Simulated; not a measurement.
# Angle-resolved view of monolayer BiTeBr, part 3 of 4

Aim: the bands that angle-resolved photoemission would see on monolayer BiTeBr, and the vacuum level. Spin–orbit coupling is left out of the bands unless a step names it.

DFT, LDA, plane-wave PAW, default files, scalar-relativistic.

So far, gap on the k-mesh (eV): step 2 (the crystal that the slab is cut from) 1.15.

### Step 4. Bands by layer (continued)

A(k,E), bottom over k along the path and E. Zero: valence-band maximum.

Ten even steps from '0' (0.00 eV⁻¹) to '9' (2.08 eV⁻¹), each cell a mean:
```
211111000000000000000000000112
011110000000000001112222211110
111111110000000110000000011111
000000001111011000011111000000
000000000001011000000000000000
000000000000000000000000000000
000000000000000000000000000000
000000000000000000000000000000
000011111111011221000000000000
322210001101110012332111112223
222222222110000100012333332222
322222211138984211122222233333
000001344796568875310000000000
000232125310000333455444310000
123112540000000012101222345321
643443000000000000120000000246
111000000000000000001222222211
000000000000000000000000000000
000000000000000000000000000000
000000000000000000000000000000
000000000000000000000000000000
000000000000000000000000000000
```
Columns: k along the path (Å⁻¹) from 0 to 2.39; rows upwards: E (eV) from -6.80 to 4.27.

Peaks of A(k,E) at the labelled points: for each region the eleven nearest the zero at most, each over 6 % of that point's highest, and the highest may be left out; weight and spread sum the levels within three half widths or 0.3 eV, so near peaks share levels. Peaks of the spectral function, the first 40 of 86 rows:

```
point  weight on  E (eV)  A (1/eV)  weight near the peak  rms spread of levels (eV)
    K      total    -3.8     4.407                     1                          0
    K      total   -3.46     6.786                     2                      0.037
    K      total   -1.52      4.16                     1                          0
    K      total   -1.16     4.232                     1                          0
    K      total   -0.54     4.026                     1                          0
    K      total     2.9     4.007                     1                          0
    K      total    3.82     4.198                     1                          0
    K      total    4.16     4.149                     1                          0
    K        top    -3.8     0.901                 0.208                          0
    K        top   -3.44     1.224                 0.349                      0.036
    K        top   -1.52     1.427                 0.343                          0
    K        top   -1.16     1.458                 0.344                          0
    K        top   -0.54     1.606                 0.401                          0
    K        top     2.9     1.395                 0.349                          0
    K        top    3.82     1.134                 0.265                          0
    K        top    4.16     1.443                 0.352                          0
    K     middle    -3.8       1.8                 0.428                          0
    K     middle    -3.5     1.629                 0.872                      0.161
    K     middle   -1.52     0.531                 0.122                          0
    K     middle   -1.16     0.942                 0.228                          0
    K     middle   -0.54     0.518                 0.126                          0
    K     middle     2.9     1.693                 0.424                          0
    K     middle    3.82     1.775                 0.433                          0
    K     middle    4.16     0.981                 0.226                          0
    K     bottom   -3.78     0.918                 0.594                      0.136
    K     bottom   -3.46     2.661                 0.799                      0.037
    K     bottom   -1.52     1.345                 0.324                          0
    K     bottom   -1.16     1.308                 0.308                          0
    K     bottom   -0.54     1.466                 0.366                          0
    K     bottom     2.9     0.567                 0.141                          0
    K     bottom    3.82     0.685                 0.162                          0
    K     bottom    4.16     0.787                 0.191                          0
    Γ      total   -1.98      4.39                     1                          0
    Γ      total   -1.64     8.199                     2                          0
    Γ      total   -0.46     4.369                     1                          0
    Γ      total   -0.08     8.151                     2                          0
    Γ      total    1.76     4.047                     1                          0
    Γ      total    2.74     8.003                     2                          0
    Γ        top   -1.98     0.512                 0.126                          0
    Γ        top   -0.46     1.733                 0.392                          0
```

The DOS has structure finer than the step of the table below, so its rows give means over 1 eV, whole bins alone (the curve runs from -24.1 to 7.08 eV). Peaks (eV: height): total -22.2: 42.9, 3.1: 5.51; Br 4p -3.2: 2.07, -2.7: 2.64, -2.1: 1.80, -1.5: 2.24; Te 5p -1.3: 2.48, -0.4: 2.11, 0.0: 1.71, 3.1: 1.52; Bi 6p -3.2: 1.59, 3.1: 3.02, 3.5: 2.46, 3.9: 2.46; Bi 6s -11.3: 0.821, -10.8: 1.93, -9.3: 1.17, -8.7: 0.656.

Table of DOS by E, zero at the valence-band maximum; means over each step; 7 of 8 lines; values in states/eV/cell:

```
E (eV)    total    Br 4p    Te 5p    Bi 6p    Bi 6s    Te 5s    Br 4s
   -23   0.0370   1.8e-5   3.1e-5   3.2e-6        0   2.3e-5   1.7e-5
   -22     9.96  0.00339  0.00604   7.1e-4   4.8e-5  0.00319  0.00251
   -21        0        0        0        0        0        0        0
   -20        0        0        0        0        0        0        0
   -19        0        0        0        0        0        0        0
   -18        0        0        0        0        0        0        0
   -17        0        0        0        0        0        0        0
   -16        0        0        0        0        0        0        0
   -15    0.108   6.3e-4  0.00105  0.00597   0.0130  0.00184   0.0857
   -14     1.89  0.00627  0.00684    0.120   0.0809  0.00714     1.67
   -13        0        0        0        0        0        0        0
   -12    0.490  0.00604   0.0191   0.0427    0.182    0.196   0.0429
   -11     1.40   0.0272   0.0731   0.0798    0.695    0.478   0.0427
   -10    0.270  0.00541  0.01000   0.0160    0.112    0.125   5.2e-4
    -9     1.42   0.0334   0.0351   0.0818    0.498    0.747   0.0172
    -8    0.423   0.0152   0.0162   0.0192    0.163    0.192   0.0178
    -7        0        0        0        0        0        0        0
    -6        0        0        0        0        0        0        0
    -5  0.00125   4.2e-4   2.7e-4   5.0e-4        0   3.0e-5   9.2e-6
    -4     1.36    0.484    0.304    0.520  0.00154   0.0265   0.0157
    -3     3.09     1.56    0.519    0.891   0.0137   0.0551   0.0272
    -2     2.06     1.30    0.397    0.309   0.0157   0.0217  0.00606
    -1     3.81     1.44     1.98    0.231   0.0919   0.0187  0.00378
     0     1.67    0.446    0.892    0.184    0.113  0.00919  0.00351
     1   3.8e-4   1.2e-5   4.5e-5   2.5e-4   3.9e-6   3.7e-5   1.8e-5
     2    0.611   0.0521    0.119    0.364  0.00200   0.0225   0.0192
     3     3.17    0.328    0.850     1.74  0.00440   0.0497   0.0383
     4     2.22    0.235    0.648     1.12  0.00499   0.0369  0.00408
     5    0.461  0.00115   0.0110  0.00845   4.4e-4   4.7e-4   2.1e-4
     6     2.14  0.00374   0.0147   0.0173   4.2e-4   6.1e-4   4.0e-4
```

Simulated valence spectra by photon energy, shown to 13 eV, since a deeper line would dwarf them at some energies; the 100 % can be that line's tail at the edge; this run's widths, added to any smearing of the DOS itself: Gaussian 0.3 eV, Lorentzian 0.2 eV plus 0.05 an eV of depth. The intensity by binding energy, zero at the valence-band maximum; values in % of the maximum within 13 eV:

```
binding energy (eV)  21.2 eV  150 eV  1253.6 eV  1486.7 eV  8047.8 eV
                 -1     2.69    3.23       3.37       3.42       3.91
                  0     42.5    45.1       44.8       45.3       54.8
                  1     87.4    88.3       88.1       88.3       91.3
                  2     61.7    56.4       57.1       56.8       54.9
                  3     72.6    66.6       66.8       67.0       75.4
                  4     37.8    35.8       35.7       36.1       46.0
                  5     3.82    5.01       5.14       5.25       6.77
                  6     1.39    3.42       3.48       3.59       5.13
                  7    0.764    4.59       4.29       4.46       7.47
                  8        -    17.9       14.3       14.9       30.8
                  9        -    36.8       28.1       29.2       62.8
                 10        -    21.6       17.5       18.2       38.3
                 11        -    33.7       28.1       29.3       64.3
                 12        -    21.8       18.4       19.2       38.6
```

Maxima picked by a test of local sharpness, so broad peaks and shoulders can be missing; peaks within 0.45 eV of a curve's cut are left out. Valence peaks, by row:

```
photon energy (eV)  binding energy (eV)  height (% of the maximum within 13 eV)  main shell  its share (%)
              21.2                2.748                                   79.36       Br 4p           68.8
              21.2                1.248                                     100       Br 4p             55
              21.2               0.5978                                   77.45       Br 4p          46.43
               150                 22.2                                   426.3       Bi 5d          99.86
               150                14.15                                   60.75       Br 4s          89.11
               150                10.95                                   33.72       Te 5s          54.05
               150                9.248                                    39.1       Te 5s           72.3
               150                2.748                                   72.42       Br 4p          62.75
               150                2.098                                   56.99       Br 4p          68.97
               150                1.248                                     100       Te 5p           48.4
               150               0.5478                                   80.11       Te 5p          52.37
              1254                 22.2                                   659.5       Bi 5d          99.92
              1254                14.15                                   51.04       Br 4s          84.18
              1254                10.95                                   28.17       Te 5s          40.37
              1254                9.248                                   29.64       Te 5s          59.51
              1254                2.748                                    72.8       Br 4p          64.95
              1254                2.098                                   57.73       Br 4p          70.84
              1254                1.248                                     100       Br 4p          47.63
              1254               0.5478                                   79.89       Te 5p          50.29
              1487                 22.2                                   696.5       Bi 5d          99.93
              1487                14.15                                   52.94       Br 4s          83.88
              1487                10.95                                   29.42       Te 5s          39.73
              1487                9.248                                   30.81       Te 5s          58.86
              1487                2.748                                   72.81       Br 4p          63.36
              1487                2.098                                   57.43       Br 4p          69.48
              1487                1.248                                     100       Te 5p          47.11
              1487               0.5478                                   80.42       Te 5p          50.77
              8048                 22.2                                   698.6       Bi 5d          99.87
              8048                14.15                                   93.73       Br 4s          85.44
              8048                 10.9                                    64.7       Bi 6s          46.69
              8048                9.248                                   66.09       Te 5s          56.26
              8048                3.848                                   50.88       Bi 6p          42.06
              8048                2.798                                   78.79       Br 4p          37.78
              8048                1.248                                     100       Te 5p          55.61
              8048               0.5478                                   91.72       Te 5p          52.56
```

From the valence-band maximum. Planar mean, electrostatic potential against z:

```
z (Å)  planar mean, electrostatic potential (eV)
    0                                       6.14
    1                                       6.49
    2                                       6.49
    3                                       6.49
    4                                       6.49
    5                                       6.48
    6                                       6.19
    7                                     -0.711
    8                                      -3.22
    9                                      -9.03
   10                                      -4.66
   11                                       1.76
   12                                       1.83
   13                                       5.57
   14                                       5.79
   15                                       5.80
   16                                       5.80
   17                                       5.80
   18                                       5.92
```

Shapes are the site's partial DOS without matrix elements, which overweights lines from ligand s bands. Table of intensity by emission energy less the core level's binding energy, zero at the valence-band maximum; read off at these points; values in % of the unpolarised maximum:

```
emission energy less the core level's binding energy (eV)  Br K-beta valence  Br K-beta valence, E along x  Br K-beta valence, E along y  Br K-beta valence, E along z  Br L3-N1
                                                      -24              0.595                         0.593                         0.593                         0.601      1.01
                                                      -23              0.674                         0.670                         0.670                         0.683      1.29
                                                      -22              0.749                         0.744                         0.744                         0.759      1.64
                                                      -21              0.809                         0.805                         0.805                         0.819      2.04
                                                      -20              0.883                         0.878                         0.878                         0.894      2.73
                                                      -19              0.985                         0.979                         0.979                         0.999      3.91
                                                      -18               1.12                          1.11                          1.11                          1.14      6.10
                                                      -17               1.30                          1.28                          1.28                          1.33      10.8
                                                      -16               1.54                          1.51                          1.51                          1.60      23.5
                                                      -15               1.86                          1.81                          1.81                          1.97      62.9
                                                      -14               2.26                          2.20                          2.20                          2.39      98.6
                                                      -13               2.77                          2.72                          2.72                          2.88      49.1
                                                      -12               3.55                          3.54                          3.54                          3.59      22.4
                                                      -11               4.53                          4.61                          4.61                          4.37      13.3
                                                      -10               5.60                          5.70                          5.70                          5.39      7.69
                                                       -9               6.98                          6.96                          6.96                          7.03      5.89
                                                       -8               8.79                          8.66                          8.66                          9.05      4.52
                                                       -7               12.0                          11.9                          11.9                          12.1      2.72
                                                       -6               18.6                          18.7                          18.7                          18.6      2.00
                                                       -5               33.0                          33.2                          33.2                          32.8      2.01
                                                       -4               59.5                          59.3                          59.3                          59.7      3.13
                                                       -3               88.5                          88.0                          88.0                          89.5      3.63
                                                       -2              100.0                          99.7                          99.7                           101      2.31
                                                       -1               88.1                          87.9                          87.9                          88.7      1.48
                                                        0               58.0                          58.9                          58.9                          56.0      1.10
                                                        1               31.0                          31.7                          31.7                          29.7     0.668
```

Window up to 7.1 eV. Shell moments, by row:

```
element  shell  occupied states an atom  centre of occupied part (eV)  rms width of occupied part (eV)  centre up to the window's top (eV)  rms width up to the window's top (eV)
     Te     5s                     1.88                         -9.41                            2.304                              -8.711                                  3.654
     Te     5p                    4.261                        -1.767                            2.212                             -0.3369                                  2.986
     Bi     6s                     1.98                        -9.229                            3.431                              -9.149                                  3.566
     Bi     6p                    2.502                        -3.943                            3.448                              0.1343                                  4.258
     Bi     5d                    9.999                        -22.18                           0.6937                              -22.18                                 0.7228
     Br     4s                    1.933                        -13.61                            2.111                              -13.09                                  3.548
     Br     4p                    5.329                        -2.202                            1.602                              -1.624                                  2.277
```

The run (SCF, states at listed k-points, fields at the nuclei and DOS, LDA, BiTeBr, 3 atoms, k-mesh 6×6×1, cutoff 420 eV) took 18 s on 2 threads of Intel Xeon Platinum 8259CL at 2.50GHz (Skylake/Cascade Lake), shared host.

(Part 3 of 4 ends here.)

[Logs are printed without paths, hosts, clocks, repeated set-up lines and the standing remarks that a program may print on its own settings, such as how far it seeks lower states.]

[Hosts, paths, dates, database ids (printed as entryN), source tags and the programs' standing remarks are cut or masked in the printed files.]

[Maps of the electrostatic potential energy from the program leave out the sawtooth potential of an applied field or a dipole correction, so their vacuum need not be flat; work functions include it.]
